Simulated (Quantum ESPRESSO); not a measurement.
## SrFeO3: parallel and opposed starts

Wanted: the moments of SrFeO3 and the energy of each order that was tried.

Method: PBE with U = 4.5 eV on Fe d (ortho-atomic projectors); plane waves with GBRV 1.5 PBE potentials, no spin-orbit coupling, in Quantum ESPRESSO 7.5.

**What experiment says.**

“Neutron diffraction study of spin and charge ordering in SrFeO(3-delta)” (2012, arxiv:1207.0921) reports for SrFeO3, cubic perovskite, by single-crystal neutron diffraction (floating-zone crystal annealed at 5 kbar oxygen, 2 K): moment (ordered Fe4+ moment in helical phase I) 2.96 ± 0.012 μB.

### 1. Starting point

It takes space group Pm-3m (No. 221, cubic). Conventional cell: a = 3.829 Å, b = 3.829 Å, c = 3.829 Å, α = 90.00°, β = 90.00°, γ = 90.00°. Sr has 12 O at 2.71 Å nearest. Nearest to Fe lie 6 O at 1.91 Å. O has 2 Fe at 1.91 Å and 4 Sr at 2.71 Å nearest. Farther neighbours and most contacts between anions are not listed.

The cell comes from Materials Project 2023-11-01, a database of computed structures, and need not be the stable phase.

### 2. Run 1, typed as ferro +

The signs are those of the starting moments on the seeded atoms, the atoms that are given a moment.

Contents of pw.in:

```
&CONTROL
  calculation = 'scf'
  prefix = 'pwscf'
  outdir = './tmp'
  pseudo_dir = './pseudo'
  disk_io = 'nowf'
/
&SYSTEM
  ibrav = 0
  celldm(1) = 8
  nat = 5
  ntyp = 3
  ecutwfc = 40
  ecutrho = 280
  nbnd = 33
  occupations = 'smearing'
  smearing = 'fd'
  degauss = 0.00367493
  nspin = 2
  starting_magnetization(1) = 0
  starting_magnetization(2) = 0.25
  starting_magnetization(3) = 0
/
&ELECTRONS
  conv_thr = 1d-08
  electron_maxstep = 150
  mixing_beta = 0.3
/
ATOMIC_SPECIES
Sr     87.6200 sr_pbe_v1.uspp.F.UPF
Fe     55.8450 fe_pbe_v1.5.uspp.F.UPF
O      15.9990 o_pbe_v1.2.uspp.F.UPF
CELL_PARAMETERS alat
   0.9044261814408    0.0000000000000    0.0000000000000
   0.0000000000000    0.9044261814408    0.0000000000000
   0.0000000000000    0.0000000000000    0.9044261814408
ATOMIC_POSITIONS crystal
Sr      0.0000000000    0.0000000000    0.0000000000
Fe      0.5000000000    0.5000000000    0.5000000000
O       0.0000000000    0.5000000000    0.5000000000
O       0.5000000000    0.0000000000    0.5000000000
O       0.5000000000    0.5000000000    0.0000000000
K_POINTS automatic
6 6 6 0 0 0
HUBBARD {ortho-atomic}
U Fe-3d 4.5000
```

The run is started by

```
$ OMP_NUM_THREADS=1 mpirun -n 4 pw.x -nk 4 -in pw.in > pw.out
```

Output:

```text
Program PWSCF v.7.5 starts

     Message from routine setup:
     using ibrav=0 with symmetry is DISCOURAGED, use correct ibrav instead

     K-points division:     npool     =       4
     Subspace diagonalization in iterative solution of the eigenvalue problem:

     G-vector sticks info
     --------------------
     sticks:   dense  smooth     PW     G-vecs:    dense   smooth      PW
     Sum        1177     673    213                30047    13037    2301

     Using Slab Decomposition

     bravais-lattice index     =            0
     lattice parameter (alat)  =       8.0000  a.u.
     unit-cell volume          =     378.7820 (a.u.)^3
     number of atoms/cell      =            5
     number of atomic types    =            3
     number of electrons       =        44.00
     number of Kohn-Sham states=           33
     kinetic-energy cutoff     =      40.0000  Ry
     charge density cutoff     =     280.0000  Ry
     scf convergence threshold =      1.0E-08
     mixing beta               =       0.3000
     number of iterations used =            8  plain     mixing
     Exchange-correlation= SLA  PW   PBE  PBE
                           (   1   4   3   4   0   0   0)
     Hubbard projectors: ortho-atomic
     Hubbard parameters of DFT+U (Dudarev formulation) in eV:
     U(Fe-3d) =  4.5000

     Internal variables: lda_plus_u =T, lda_plus_u_kind = 0

     Internal variables: orbital_resolved =F, hub_pot_fix =F, apply_U = F

     celldm(1)=   8.000000  celldm(2)=   0.000000  celldm(3)=   0.000000
     celldm(4)=   0.000000  celldm(5)=   0.000000  celldm(6)=   0.000000

     crystal axes: (cart. coord. in units of alat)
               a(1) = (   0.904426   0.000000   0.000000 )
               a(2) = (   0.000000   0.904426   0.000000 )
               a(3) = (   0.000000   0.000000   0.904426 )

     reciprocal axes: (cart. coord. in units 2 pi/alat)
               b(1) = (  1.105673  0.000000  0.000000 )
               b(2) = (  0.000000  1.105673  0.000000 )
               b(3) = (  0.000000  0.000000  1.105673 )

     PseudoPot. # 1 for Sr read from file:
     sr_pbe_v1.uspp.F.UPF
     Pseudo is Ultrasoft + core correction, Zval = 10.0
     Generated by new atomic code, or converted to UPF format
     Using radial grid of  883 points,  6 beta functions with:
                l(1) =   0
                l(2) =   0
                l(3) =   1
                l(4) =   1
                l(5) =   2
                l(6) =   2
     Q(r) pseudized with  6 coefficients,  rinner =    1.400   1.400   1.400
                                                       1.400   1.400

     PseudoPot. # 2 for Fe read from file:
     fe_pbe_v1.5.uspp.F.UPF
     Pseudo is Ultrasoft + core correction, Zval = 16.0
     Generated by new atomic code, or converted to UPF format
     Using radial grid of  861 points,  6 beta functions with:
                l(1) =   0
                l(2) =   0
                l(3) =   1
                l(4) =   1
                l(5) =   2
                l(6) =   2
     Q(r) pseudized with  8 coefficients,  rinner =    1.000   1.000   1.000
                                                       1.000   1.000

     PseudoPot. # 3 for O  read from file:
     o_pbe_v1.2.uspp.F.UPF
     Pseudo is Ultrasoft + core correction, Zval =  6.0
     Generated by new atomic code, or converted to UPF format
     Using radial grid of  737 points,  5 beta functions with:
                l(1) =   0
                l(2) =   0
                l(3) =   1
                l(4) =   1
                l(5) =   2
     Q(r) pseudized with  8 coefficients,  rinner =    0.900   0.900   0.900
                                                       0.900   0.900

     atomic species   valence    mass     pseudopotential
     Sr               10.00    87.62000     Sr( 1.00)
     Fe               16.00    55.84500     Fe( 1.00)
     O                 6.00    15.99900     O ( 1.00)

     Starting magnetic structure
     atomic species   magnetization
     Sr              0.000
     Fe              0.250
     O               0.000

     48 Sym. Ops., with inversion, found

   Cartesian axes

     site n.     atom                  positions (alat units)
         1        Sr     tau(   1) = (   0.0000000   0.0000000   0.0000000  )
         2        Fe     tau(   2) = (   0.4522131   0.4522131   0.4522131  )
         3        O      tau(   3) = (   0.0000000   0.4522131   0.4522131  )
         4        O      tau(   4) = (   0.4522131   0.0000000   0.4522131  )
         5        O      tau(   5) = (   0.4522131   0.4522131   0.0000000  )

     number of k points=    20  Fermi-Dirac smearing, width (Ry)=  0.0037
                       cart. coord. in units 2pi/alat
        k(    1) = (   0.0000000   0.0000000   0.0000000), wk =   0.0046296
        k(    2) = (   0.0000000   0.0000000   0.1842789), wk =   0.0277778
        k(    3) = (   0.0000000   0.0000000   0.3685578), wk =   0.0277778
        k(    4) = (   0.0000000   0.0000000  -0.5528367), wk =   0.0138889
        k(    5) = (   0.0000000   0.1842789   0.1842789), wk =   0.0555556
        [... 15 further k-points ...]

     Dense  grid:    30047 G-vectors     FFT dimensions: (  40,  40,  40)

     Smooth grid:    13037 G-vectors     FFT dimensions: (  30,  30,  30)

     Check: negative core charge=   -0.000023
     Generating pointlists ...
     new r_m :   0.2638 (alat units)  2.1104 (a.u.) for type    1
     new r_m :   0.1865 (alat units)  1.4923 (a.u.) for type    2
     new r_m :   0.1865 (alat units)  1.4923 (a.u.) for type    3

     Initial potential from superposition of free atoms

     starting charge      42.9663, renormalised to      44.0000

     negative rho (up, down):  3.307E-02 3.309E-02

     STARTING HUBBARD OCCUPATIONS:

     =================== HUBBARD OCCUPATIONS ===================
     ------------------------ ATOM    2 ------------------------
     Tr[ns(  2)] (up, down, total) =   5.00000  0.00000  5.00000
     Atomic magnetic moment for atom   2 =   5.00000
     [... lines left out ...]
     Number of occupied Hubbard levels =    5.0000

     Atomic wfc used for Hubbard projectors are orthogonalized

     Starting wfcs are   38 randomized atomic wfcs

     Self-consistent Calculation

     iteration #  1     ecut=    40.00 Ry     beta= 0.30
     Davidson diagonalization with overlap
     ethr =  1.00E-02,  avg # of iterations =  3.7

     =================== HUBBARD OCCUPATIONS ===================
     ------------------------ ATOM    2 ------------------------
     Tr[ns(  2)] (up, down, total) =   4.52570  0.43337  4.95906
     Atomic magnetic moment for atom   2 =   4.09233
     [... lines left out ...]
     Number of occupied Hubbard levels =    4.9591

     negative rho (up, down):  3.285E-02 3.286E-02

     total energy              =    -417.16960755 Ry
     estimated scf accuracy    <       1.35634156 Ry

     total magnetization       =     4.00 Bohr mag/cell
     absolute magnetization    =     4.37 Bohr mag/cell

     iteration #  2     ecut=    40.00 Ry     beta= 0.30
     Davidson diagonalization with overlap
     ethr =  3.08E-03,  avg # of iterations =  1.9

     negative rho (up, down):  3.288E-02 3.287E-02

     total energy              =    -417.36303199 Ry
     estimated scf accuracy    <       0.79660200 Ry

     total magnetization       =     4.03 Bohr mag/cell
     absolute magnetization    =     4.06 Bohr mag/cell

     iteration #  3     ecut=    40.00 Ry     beta= 0.30
     Davidson diagonalization with overlap
     ethr =  1.81E-03,  avg # of iterations =  1.1

     negative rho (up, down):  3.306E-02 3.303E-02

     total energy              =    -417.47569768 Ry
     estimated scf accuracy    <       0.08740028 Ry

     total magnetization       =     4.01 Bohr mag/cell
     absolute magnetization    =     4.27 Bohr mag/cell

     [... further iterations left out ...]

     iteration #  9     ecut=    40.00 Ry     beta= 0.30
     Davidson diagonalization with overlap
     ethr =  2.18E-08,  avg # of iterations =  1.5

     negative rho (up, down):  3.378E-02 3.375E-02

     total energy              =    -417.49226665 Ry
     estimated scf accuracy    <       0.00000051 Ry

     total magnetization       =     4.08 Bohr mag/cell
     absolute magnetization    =     4.31 Bohr mag/cell

     iteration # 10     ecut=    40.00 Ry     beta= 0.30
     Davidson diagonalization with overlap
     ethr =  1.16E-09,  avg # of iterations =  2.0

     negative rho (up, down):  3.379E-02 3.376E-02

     total energy              =    -417.49226689 Ry
     estimated scf accuracy    <       0.00000018 Ry

     total magnetization       =     4.08 Bohr mag/cell
     absolute magnetization    =     4.31 Bohr mag/cell

     iteration # 11     ecut=    40.00 Ry     beta= 0.30
     Davidson diagonalization with overlap
     ethr =  4.03E-10,  avg # of iterations =  2.0

     negative rho (up, down):  3.379E-02 3.376E-02

     total energy              =    -417.49226700 Ry
     estimated scf accuracy    <       0.00000005 Ry

     total magnetization       =     4.08 Bohr mag/cell
     absolute magnetization    =     4.31 Bohr mag/cell

     iteration # 12     ecut=    40.00 Ry     beta= 0.30
     Davidson diagonalization with overlap
     ethr =  1.05E-10,  avg # of iterations =  1.2

     negative rho (up, down):  3.379E-02 3.376E-02

     Magnetic moment per site  (integrated on atomic sphere of radius R)
     atom   1 (R=0.264)  charge=  7.5415  magn=  0.0062
     atom   2 (R=0.187)  charge= 12.7887  magn=  3.5051
     atom   3 (R=0.187)  charge=  5.2904  magn=  0.0666
     atom   4 (R=0.187)  charge=  5.2904  magn=  0.0666
     atom   5 (R=0.187)  charge=  5.2904  magn=  0.0666

     End of self-consistent calculation

     =================== HUBBARD OCCUPATIONS ===================
     ------------------------ ATOM    2 ------------------------
     Tr[ns(  2)] (up, down, total) =   4.75456  0.96219  5.71675
     Atomic magnetic moment for atom   2 =   3.79237
     [... lines left out ...]
     Number of occupied Hubbard levels =    5.7168

     [... lines left out ...]
     the Fermi energy is    10.6853 ev

!    total energy              =    -417.49226706 Ry
     estimated scf accuracy    <          2.0E-09 Ry
     smearing contrib. (-TS)   =      -0.00031739 Ry
     internal energy E=F+TS    =    -417.49194967 Ry

     The total energy is F=E-TS. E is the sum of the following terms:
     one-electron contribution =    -201.95778258 Ry
     hartree contribution      =     125.34752564 Ry
     xc contribution           =     -69.61213740 Ry
     ewald contribution        =    -271.43107296 Ry
     Hubbard energy            =       0.16151762 Ry

     total magnetization       =     4.08 Bohr mag/cell
     absolute magnetization    =     4.31 Bohr mag/cell

     convergence has been achieved in  12 iterations

=------------------------------------------------------------------------------=
   JOB DONE.
=------------------------------------------------------------------------------=
```

Wall time 5.8 s (4 MPI ranks of AMD EPYC 9R45, shared host); peak memory 0.44 GiB; 21 s of CPU time.

Spin moment in the atom's sphere by atom:

```
atom  spin moment in the atom's sphere (μB)
 Sr1                                   0.01
 Fe2                                   3.51
  O3                                   0.07
  O4                                   0.07
  O5                                   0.07
```

This step gave:

```
smearing term TS       : 0.004318 eV
magnetization          : 4.08 μB
absolute magnetization : 4.31 μB
final state            : ferromagnetic
```

Spin density in the ac plane at fractional y = 0.500, with atoms of Fe and O within 0.2 Å of it.

Ten even steps from '0' (-0.2 e/Å³) to '9' (8.3 e/Å³), each cell a mean:
```
00000000000000
00000000000000
00000000000000
00000000000000
00000011100000
00000145310000
00000279510000
00000157410000
00000012100000
00000000000000
00000000000000
00000000000000
00000000000000
00000000000000
```
Columns run along a (3.8 Å), rows up along c (3.8 Å). Atoms in or near the plane, at fractional coordinates: Fe at (0.50, 0.50), O at (0.00, 0.50), O at (0.50, 0.00).

Valence density in the ac plane at fractional y = 0.500, with atoms of Fe and O within 0.2 Å of it. It is the smooth field of the valence electrons, not physical close to the nuclei.

Values in e/Å³, 14 rows by 14 columns, each cell a mean:
```
 0  0  0  0  1  2  5  6  4  2  1  0  0  0
 0  0  0  0  0  1  2  3  2  1  0  0  0  0
 0  0  0  0  0  1  1  1  1  0  0  0  0  0
 1  0  0  0  0  0  1  1  1  0  0  0  0  1
 2  1  1  0  0  1  3  5  3  1  0  0  1  2
 6  4  2  1  1  5 14 19 12  3  1  1  2  4
 7  5  2  1  1  8 21 20 19  5  1  1  3  6
 6  4  2  1  1  6 17 21 14  3  1  1  2  5
 3  2  1  0  1  2  6  8  5  1  0  1  1  2
 1  1  0  0  0  1  1  1  1  0  0  0  0  1
 0  0  0  0  0  0  1  1  1  0  0  0  0  0
 0  0  0  0  0  1  2  2  2  1  0  0  0  0
 0  0  0  0  1  2  4  5  4  1  0  0  0  0
 0  0  0  0  1  3  6  7  6  2  1  0  0  0
```
Columns run along a (3.8 Å), rows up along c (3.8 Å). Atoms in or near the plane, at fractional coordinates: Fe at (0.50, 0.50), O at (0.00, 0.50), O at (0.50, 0.00).

(Continued in part 2 of 3.)

[Logs and program files are shortened in this print: banners, set-up blocks, solver, clock and traceback lines can be left out without a mark of their own.]

[Logs are printed without paths, hosts, clocks, repeated set-up lines and the standing remarks that a program may print on its own settings, such as how far it seeks lower states.]

[Hosts, paths, dates, database ids (printed as entryN), source tags and the programs' standing remarks are cut or masked in the printed files.]

[Where a cell is said to come from a database of computed structures, the database is the Materials Project.]
